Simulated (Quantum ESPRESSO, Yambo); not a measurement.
## CuI (Marshite): changed settings of a GW run in Yambo

Aim: change inputs of a GW run on CuI (Marshite) and see what moves.

Program: Yambo 5.3.0. Level of theory: PBE and many-body steps on it, plane waves. Results are calculated unless marked as measured.

The database entry behind the starting cell differs from later determinations by our own check (about 0.15 % long (mineral sample)), so it need not match the best structure at ambient conditions.

In doubt: a PseudoDojo file used here is known to give poor structures and forces, which bears on pressures, cells, forces and phonons.

## 1. Set-up

It takes space group F-43m (No. 216, cubic). The conventional cell has a = 6.063 Å, b = 6.063 Å, c = 6.063 Å, α = 90.00°, β = 90.00°, γ = 90.00°. Nearest to Cu lie 4 I at 2.63 Å. I has 4 Cu at 2.63 Å nearest. Farther neighbours and most contacts between anions are not listed.

Coordinates:

```cif
data_structure
_symmetry_space_group_name_H-M 'P 1'
_symmetry_Int_Tables_number 1
_cell_length_a 4.2872
_cell_length_b 4.2872
_cell_length_c 4.2872
_cell_angle_alpha 60.000
_cell_angle_beta 60.000
_cell_angle_gamma 60.000
_cell_volume 55.72
loop_
_atom_site_label
_atom_site_type_symbol
_atom_site_fract_x
_atom_site_fract_y
_atom_site_fract_z
_atom_site_occupancy
Cu1 Cu 0.25000 0.25000 0.25000 1
I2 I 0.00000 0.00000 0.00000 1
```

The cell and positions come from the Crystallography Open Database and are kept as given unless a step says otherwise. Spin-orbit coupling is left out unless a step names it.

## 2. Base

This step: Yambo 5.3.0; G0W0 on PBE, plane waves, norm-conserving pseudopotentials.

G0W0 replaces the xc potential by the self-energy, built once from these orbitals. Only a window of levels is corrected, while the sums run over the empty bands that the input names.

gw1.in

```
HF_and_locXC
gw0
dyson
ppa
em1d
rim_cut
RandQpts= 1000000
RandGvec= 1 RL
EXXRLvcs= 84 Ry
VXCRLvcs= 336 Ry
Chimod= "HARTREE"
% BndsRnXp
 1 | 158 |
%
NGsBlkXp= 13 Ry
% LongDrXp
 1 | 1 | 1 |
%
% GbndRnge
 1 | 158 |
%
DysSolver= "n"
ExtendOut
PPAPntXp= 27.21138 eV
% QPkrange
 1 | 1 | 21 | 24 |
%
```

Run with:

```sh
$ OMP_NUM_THREADS=1 mpirun -n 4 yambo -F gw1.in -J gw1 -C gw1 > gw1.log
```

The log of the run:

```text
 Yambo, version 5.3.0

 [02] CORE Variables Setup
 =========================

  [... cell, symmetries and grids as in the set-up ...]

  [02.05] Energies & Occupations
  ==============================

  [X] === General ===
  [X] Electronic Temperature                        :  0.000000  0.000000 [eV K]
  [X] Bosonic    Temperature                        :  0.000000  0.000000 [eV K]
  [X] Finite Temperature mode                       : no
  [X] El. density                                   :  0.78968E+24 [cm-3]
  [X] Fermi Level                                   :  9.159113 [eV]

  [X] === Gaps and Widths ===
  [X] Conduction Band Min                           :  1.096441 [eV]
  [X] Valence Band Max                              :  0.000000 [eV]
  [X] Filled Bands                                  :  22
  [X] Empty Bands                                   :   23  158
  [X] Direct Gap                                    :  1.096441 [eV]
  [X] Direct Gap localized at k                     :  1
  [X] Indirect Gap                                  :  1.096441 [eV]
  [X] Indirect Gap between kpts                     :  1  1
  [X] Last valence band width                       :  1.487453 [eV]
  [X] 1st conduction band width                     :  3.372476 [eV]

 [03] Transferred momenta grid and indexing
 ==========================================

 IBZ Q-points                                      :   8
 BZ  Q-points                                      :   64

 K/Q-points units:
 rlu = crystal or reduced units; cc = cartesian coordinates; iku = interal k-units

 Q [1]          [rlu]:  0.000000  0.000000  0.000000
 Q [2]          [rlu]:  0.42768E-17  0.42768E-17  0.25000
 Q [3]          [rlu]: -0.85536E-17 -0.85536E-17 -0.50000
 Q [4]          [rlu]:  0.36222E-17  0.25000      0.25000
 Q [5]          [rlu]:  0.32032E-16  0.25000      0.50000
 Q [6]          [rlu]: -0.85536E-17  0.25000     -0.25000
 Q [7]          [rlu]: -0.72444E-17 -0.50000     -0.50000
 Q [8]          [rlu]:  0.250000 -0.500000 -0.250000

 [04] Coloumb potential Random Integration (RIM)
 ===============================================

  [04.01] RIM initialization
  ==========================

  * Diagonal components only detected *

  8 x (sBL volume)        :  0.082461 [a.u.]
  sBZ random points       :  1000000
  Points outside the sBZ  :   7968281
  RL volume               :  0.659691 [a.u.]
  Integrated volume       :  0.662317 [a.u.]

  [04.02] RIM integrals
  =====================

  Gamma point sphere radius             :  0.078953 [a.u.]
  Points outside the sphere             :   800476
  [Int_sBZ(q=0) 1/q^2]*(Vol_sBZ)^(-1/3) =:  7.776341
                                 should be <:  7.795600

  Summary of Coulomb integrals for non-metallic bands |Q|[au] RIM/Bare

  Q [1] 0.100000E-4 0.997530 * Q [2] 0.237462 1.067779
  Q [4] 0.274197 1.066842 * Q [6] 0.387774 1.030576
  Q [5] 0.454705 1.022482 * Q [3] 0.474924 1.021209
  Q [7] 0.548395 1.017473 * Q [8] 0.613124 1.014291

 [05] Dipoles
 ============

  [05.01] Setup: observables and procedures
  =========================================

 [06] Dynamic Dielectric Matrix (PPA)
 ====================================

 [WR./gw1//ndb.pp]---------------------------------------------------------------
  Brillouin Zone Q/K grids (IBZ/BZ)                :    8   64    8   64
  RL vectors                                       :   5961 [WF]
  Coulomb cutoff potential                         : none
  Electronic Temperature                           :  0.000000 [K]
  Bosonic    Temperature                           :  0.000000 [K]
  PPA    diel. fun.  energies                      : Perdew, Burke & Ernzerhof(X)+Perdew, Burke & Ernzerhof(C)
  wavefunctions                                    : Perdew, Burke & Ernzerhof(X)+Perdew, Burke & Ernzerhof(C)
  Global Gauge                                     : length
  X matrix size                                    :   331
  X band range                                     :    1  158
  X e/h energy range                               : -1.000000 -1.000000 [eV]
  X Time ordering                                  : R
  X Hxc Kernel                                     : HARTREE
  X Drude frequency                                :  0.000000  0.000000
  X poles                                          :  100.0000 [o/o]
  RL vectors in the sum                            :   5961
  [r,Vnl] included                                 : yes
  Field direction                                  :  0.577350E-5  0.577350E-5  0.577350E-5
  BZ energy Double Grid                            : no
  BZ energy DbGd points                            : 0
  BZ Q point size factor                           : -1.000000
  X Optical Averaged directions                    : none

 [07] Local Exchange-Correlation + Non-Local Fock
 ================================================

 [VXC] Plane waves :   39189
 [EXS] Plane waves :   4957

 QP @ state[ 1 ] K range:  1  1
 QP @ state[ 1 ] b range:  21  24

 [xc] Functional : Perdew, Burke & Ernzerhof(X)+Perdew, Burke & Ernzerhof(C)
 [xc] LIBXC used to calculate xc functional
  PP Number of Atomic Species                      :  2
  NLCC RL compoments                               :   39189
  PP Number of Atomic Species                      :  2
  NLCC RL compoments                               :   39189

 [xc] E_xc :  -39.55871 [Ha]
      E_xc :  -79.11741 [Ry]

  Local XC kind (lXC) : Perdew, Burke & Ernzerhof(X)+Perdew, Burke & Ernzerhof(C)
  Non-Local XC kind (nlXC) : Hartree-Fock

  Corrections @ K [1] :  [eV]
 <21|nlXC|21> = -31.04331  0.79794E-17 <21|lXC|21> = -25.75253  0.000000
 <22|nlXC|22> = -31.04329  0.33335E-17 <22|lXC|22> = -25.75254  0.000000
 <23|nlXC|23> = -7.232221  0.35423E-18 <23|lXC|23> = -11.40864  0.000000
 <24|nlXC|24> = -6.104101  0.17616E-17 <24|lXC|24> = -10.54627  0.000000

 [08] Dyson equation: Newton solver
 ==================================

  [08.01] G0W0 (W PPA)
  ====================

  [  GW  ] Bands range     :    1  158
  [GW/PPA] G damping       :  0.100000 [eV]

  QP @ state[ 1 ] K range:  1  1
  QP @ state[ 1 ] b range:  21  24

   Sc/G bands                                       :    1  158
   Sc/G damping                                     :  0.100000 ev
   Sc bands terminator                              : no
   Sx RL components                                 :   4957

   QP @ state[ 1 ] K range                          :  1  1
   QP @ state[ 1 ] b range                          :  21  24
   GF energies kind                                 : Perdew, Burke & Ernzerhof(X)+Perdew, Burke & Ernzerhof(C)
   GF WF`s kind                                     : Perdew, Burke & Ernzerhof(X)+Perdew, Burke & Ernzerhof(C)
   Xs energies kind                                 : Perdew, Burke & Ernzerhof(X)+Perdew, Burke & Ernzerhof(C)
   Xs WF`s kind                                     : Perdew, Burke & Ernzerhof(X)+Perdew, Burke & Ernzerhof(C)

 [11] Game Over & Game summary
```

Wall time 5.4 min (4 MPI ranks of Intel Xeon Platinum 8259CL at 2.50GHz (Skylake/Cascade Lake), shared host); peak memory 2 GiB.

Numbers from this step:

```yaml
g0w0_gap_on_the_points_computed: 1.595 eV
starting_gap_on_the_mesh: 1.096 eV
k_of_the_valence_top: 0, 0, 0
k_of_the_conduction_bottom: 0, 0, 0
least_direct_g0w0_gap_on_the_computed_points: 1.595 eV
z_at_the_valence_top: 0.7597
z_at_the_conduction_bottom: 0.8164
```

The gap on the mesh goes from 1.10 eV to 1.59 eV, a correction of +0.50 eV.

## 3. Fewer bands in the self-energy

gw2.in

```
HF_and_locXC
gw0
dyson
ppa
em1d
rim_cut
RandQpts= 1000000
RandGvec= 1 RL
EXXRLvcs= 84 Ry
VXCRLvcs= 336 Ry
Chimod= "HARTREE"
% BndsRnXp
 1 | 158 |
%
NGsBlkXp= 13 Ry
% LongDrXp
 1 | 1 | 1 |
%
% GbndRnge
 1 | 42 |
%
DysSolver= "n"
ExtendOut
PPAPntXp= 27.21138 eV
% QPkrange
 1 | 1 | 21 | 24 |
%
```

Run with:

```sh
$ OMP_NUM_THREADS=1 mpirun -n 4 yambo -F gw2.in -J gw2,gw1_W -C gw2 > gw2.log
```

The log of the run:

```text
 Yambo, version 5.3.0

 [02] CORE Variables Setup
 =========================

  [... cell, symmetries and grids as in the set-up ...]

  [02.05] Energies & Occupations
  ==============================

  [X] === General ===
  [X] Electronic Temperature                        :  0.000000  0.000000 [eV K]
  [X] Bosonic    Temperature                        :  0.000000  0.000000 [eV K]
  [X] Finite Temperature mode                       : no
  [X] El. density                                   :  0.78968E+24 [cm-3]
  [X] Fermi Level                                   :  9.159113 [eV]

  [X] === Gaps and Widths ===
  [X] Conduction Band Min                           :  1.096441 [eV]
  [X] Valence Band Max                              :  0.000000 [eV]
  [X] Filled Bands                                  :  22
  [X] Empty Bands                                   :   23  158
  [X] Direct Gap                                    :  1.096441 [eV]
  [X] Direct Gap localized at k                     :  1
  [X] Indirect Gap                                  :  1.096441 [eV]
  [X] Indirect Gap between kpts                     :  1  1
  [X] Last valence band width                       :  1.487453 [eV]
  [X] 1st conduction band width                     :  3.372476 [eV]

 [03] Transferred momenta grid and indexing
 ==========================================

 IBZ Q-points                                      :   8
 BZ  Q-points                                      :   64

 K/Q-points units:
 rlu = crystal or reduced units; cc = cartesian coordinates; iku = interal k-units

 Q [1]          [rlu]:  0.000000  0.000000  0.000000
 Q [2]          [rlu]:  0.42768E-17  0.42768E-17  0.25000
 Q [3]          [rlu]: -0.85536E-17 -0.85536E-17 -0.50000
[...]
Q [7]          [rlu]: -0.72444E-17 -0.50000     -0.50000
 Q [8]          [rlu]:  0.250000 -0.500000 -0.250000

 [04] Coloumb potential Random Integration (RIM)
 ===============================================

 Summary of Coulomb integrals for non-metallic bands |Q|[au] RIM/Bare

 Q [1] 0.100000E-4 0.997530 * Q [2] 0.237462 1.067779
 Q [4] 0.274197 1.066842 * Q [6] 0.387774 1.030576
 Q [5] 0.454705 1.022482 * Q [3] 0.474924 1.021209
 Q [7] 0.548395 1.017473 * Q [8] 0.613124 1.014291

 [05] Dipoles
 ============

  [05.01] Setup: observables and procedures
  =========================================

 [06] Dynamic Dielectric Matrix (PPA)
 ====================================

   Sc/G bands                                       :    1   42
   Sc/G damping                                     :  0.100000 ev
   Sc bands terminator                              : no
   Sx RL components                                 :   4957

   QP @ state[ 1 ] K range                          :  1  1
   QP @ state[ 1 ] b range                          :  21  24
   GF energies kind                                 : Perdew, Burke & Ernzerhof(X)+Perdew, Burke & Ernzerhof(C)
   GF WF`s kind                                     : Perdew, Burke & Ernzerhof(X)+Perdew, Burke & Ernzerhof(C)
   Xs energies kind                                 : Perdew, Burke & Ernzerhof(X)+Perdew, Burke & Ernzerhof(C)
   Xs WF`s kind                                     : Perdew, Burke & Ernzerhof(X)+Perdew, Burke & Ernzerhof(C)

 [11] Game Over & Game summary
```

It took 26 s on 4 MPI ranks; peak memory 1.9 GiB; 1.7 min of CPU time.

Numbers from this step:

* G0W0 gap on the points computed: 1.689 eV
* starting gap on the mesh: 1.096 eV
* k of the valence top: 0, 0, 0
* k of the conduction bottom: 0, 0, 0
* least direct G0W0 gap on the computed points: 1.689 eV
* Z at the valence top: 0.7649
* Z at the conduction bottom: 0.8236

## 4. Scissors in G

gw3.in, as its differences from gw2.in of step 3:

```diff
@@ -19,3 +19,3 @@
 % GbndRnge
- 1 | 42 |
+ 1 | 158 |
 %
@@ -27 +27,4 @@
 %
+% GfnQP_E
+ 0.5 | 1.0 | 1.0 |
+%
```

Run with:

```sh
$ OMP_NUM_THREADS=1 mpirun -n 4 yambo -F gw3.in -J gw3,gw1_W -C gw3 > gw3.log
```

The log of the run:

```text
 Yambo, version 5.3.0

 [02] CORE Variables Setup
 =========================

  [... cell, symmetries and grids as in the set-up ...]

  [02.05] Energies & Occupations
  ==============================

  [X] === General ===
  [X] Electronic Temperature                        :  0.000000  0.000000 [eV K]
  [X] Bosonic    Temperature                        :  0.000000  0.000000 [eV K]
  [X] Finite Temperature mode                       : no
  [X] El. density                                   :  0.78968E+24 [cm-3]
  [X] Fermi Level                                   :  9.159113 [eV]

  [X] === Gaps and Widths ===
  [X] Conduction Band Min                           :  1.096441 [eV]
  [X] Valence Band Max                              :  0.000000 [eV]
  [X] Filled Bands                                  :  22
  [X] Empty Bands                                   :   23  158
  [X] Direct Gap                                    :  1.096441 [eV]
  [X] Direct Gap localized at k                     :  1
  [X] Indirect Gap                                  :  1.096441 [eV]
  [X] Indirect Gap between kpts                     :  1  1
  [X] Last valence band width                       :  1.487453 [eV]
  [X] 1st conduction band width                     :  3.372476 [eV]

 [03] Transferred momenta grid and indexing
 ==========================================

 IBZ Q-points                                      :   8
 BZ  Q-points                                      :   64

 K/Q-points units:
 rlu = crystal or reduced units; cc = cartesian coordinates; iku = interal k-units

 Q [1]          [rlu]:  0.000000  0.000000  0.000000
 Q [2]          [rlu]:  0.42768E-17  0.42768E-17  0.25000
 Q [3]          [rlu]: -0.85536E-17 -0.85536E-17 -0.50000
[...]
[G+QP] Indirect Gap                               :  1.596441 [eV]
  [G+QP] Indirect Gap between kpts                  :  1  1
  [G+QP] Last valence band width                    :  1.487453 [eV]
  [G+QP] 1st conduction band width                  :  3.372476 [eV]

  [coarse-grid] Minimum Bare Gap        [ev]:  1.096441
  [coarse-grid] Minimum Gap Correction  [ev]:  0.500000

  Eqp @ K [1]
  -176.2151 -123.1419 -123.1419 -123.1419 -111.5073  -68.9340  -68.9340  -68.9340
  -45.75667 -45.75667 -45.75435 -45.75435 -45.75435 -14.05338  -3.65882  -3.65882
   -3.65882     -1.84051     -1.84051    -0.361589E-7 -0.353140E-7   0.00000      1.59644      5.36798
[...]
Eqp @ K [2]
[...]
Eqp @ K [3]
[...]
Eqp @ K [4]
[...]
Eqp @ K [5]
[...]
[... 2 further k-points ...]
  Eqp @ K [8]
[...]
16.56232  16.63988  18.01566  18.56286  18.58345  20.45057  21.16785  21.84572
   22.34840  23.57761  23.99868  24.24258  25.30848  26.70422  28.30029  28.92166

 [06] Dipoles
 ============

  [06.01] Setup: observables and procedures
  =========================================

 [07] Dynamic Dielectric Matrix (PPA)
 ====================================

   Sc/G bands                                       :    1  158
   Sc/G damping                                     :  0.100000 ev
   Sc bands terminator                              : no
   Sx RL components                                 :   4957

   QP @ state[ 1 ] K range                          :  1  1
   QP @ state[ 1 ] b range                          :  21  24
   GF energies kind                                 : Perdew, Burke & Ernzerhof(X)+Perdew, Burke & Ernzerhof(C)+ user defined corrections @E
   GF WF`s kind                                     : Perdew, Burke & Ernzerhof(X)+Perdew, Burke & Ernzerhof(C)
   Xs energies kind                                 : Perdew, Burke & Ernzerhof(X)+Perdew, Burke & Ernzerhof(C)
   Xs WF`s kind                                     : Perdew, Burke & Ernzerhof(X)+Perdew, Burke & Ernzerhof(C)

 [12] Game Over & Game summary
```

It took 63 s on 4 MPI ranks; peak memory 1.9 GiB; 4.2 min of CPU time.

This step gave:

- G0W0 gap on the points computed: 1.656 eV
- starting gap on the mesh: 1.096 eV
- k of the valence top: 0, 0, 0
- k of the conduction bottom: 0, 0, 0
- least direct G0W0 gap on the computed points: 1.656 eV
- Z at the valence top: 0.7603
- Z at the conduction bottom: 0.8217

The program's own table gives 1.745 eV, which is too large where the input levels are shifted: this version takes Σc at the unshifted level E₀, yet steps from the shifted one. The value above is the Newton step from E₀, E₀ + Z(Σc + Σx − Vxc), rebuilt from the printed columns.

## 5. Core charge in Vxc

gw6.in

```
HF_and_locXC
gw0
dyson
ppa
em1d
rim_cut
RandQpts= 1000000
RandGvec= 1 RL
EXXRLvcs= 84 Ry
VXCRLvcs= 336 Ry
Chimod= "HARTREE"
% BndsRnXp
 1 | 158 |
%
NGsBlkXp= 13 Ry
% LongDrXp
 1 | 1 | 1 |
%
% GbndRnge
 1 | 158 |
%
DysSolver= "n"
ExtendOut
PPAPntXp= 27.21138 eV
% QPkrange
 1 | 1 | 21 | 24 |
%
UseNLCC
```

Run with:

```sh
$ OMP_NUM_THREADS=1 mpirun -n 4 yambo -F gw6.in -J gw6,gw1_W -C gw6 > gw6.log
```

The log of the run:

```text
 Yambo, version 5.3.0

 [02] CORE Variables Setup
 =========================

  [... cell, symmetries and grids as in the set-up ...]

  [02.05] Energies & Occupations
  ==============================

  [X] === General ===
  [X] Electronic Temperature                        :  0.000000  0.000000 [eV K]
  [X] Bosonic    Temperature                        :  0.000000  0.000000 [eV K]
  [X] Finite Temperature mode                       : no
  [X] El. density                                   :  0.78968E+24 [cm-3]
[...]
Sx RL components                                 :   4957

   QP @ state[ 1 ] K range                          :  1  1
   QP @ state[ 1 ] b range                          :  21  24
   GF energies kind                                 : Perdew, Burke & Ernzerhof(X)+Perdew, Burke & Ernzerhof(C)
   GF WF`s kind                                     : Perdew, Burke & Ernzerhof(X)+Perdew, Burke & Ernzerhof(C)
   Xs energies kind                                 : Perdew, Burke & Ernzerhof(X)+Perdew, Burke & Ernzerhof(C)
   Xs WF`s kind                                     : Perdew, Burke & Ernzerhof(X)+Perdew, Burke & Ernzerhof(C)

 [11] Game Over & Game summary
```

Wall time 62 s (4 MPI ranks); peak memory 1.9 GiB; 4.1 min of CPU time.

Numbers from this step:

| Quantity | Value |
| --- | --- |
| G0W0 gap on the points computed | 1.606 eV |
| starting gap on the mesh | 1.096 eV |
| k of the valence top | 0, 0, 0 |
| k of the conduction bottom | 0, 0, 0 |
| least direct G0W0 gap on the computed points | 1.606 eV |

Against G0W0 in Yambo (4×4×4 mesh, 158 bands, screening to 176.9 eV, Godby-Needs plasmon pole), the gap moves by +0.012 eV.

[end of part 1 of 2]

[Paths, hosts, dates, memory and timing lines, banners, echoed tables and standing remarks are left out of the program output.]

[Logs are printed without paths, hosts, clocks, repeated set-up lines and the standing remarks that a program may print on its own settings, such as how far it seeks lower states.]

[Runs of the session that timed out or met a known fault of the program may be left out.]

[Hosts, paths, dates, database ids (printed as entryN), source tags and the programs' standing remarks are cut or masked in the printed files.]

[This study's Quantum ESPRESSO runs used version 7.5.]
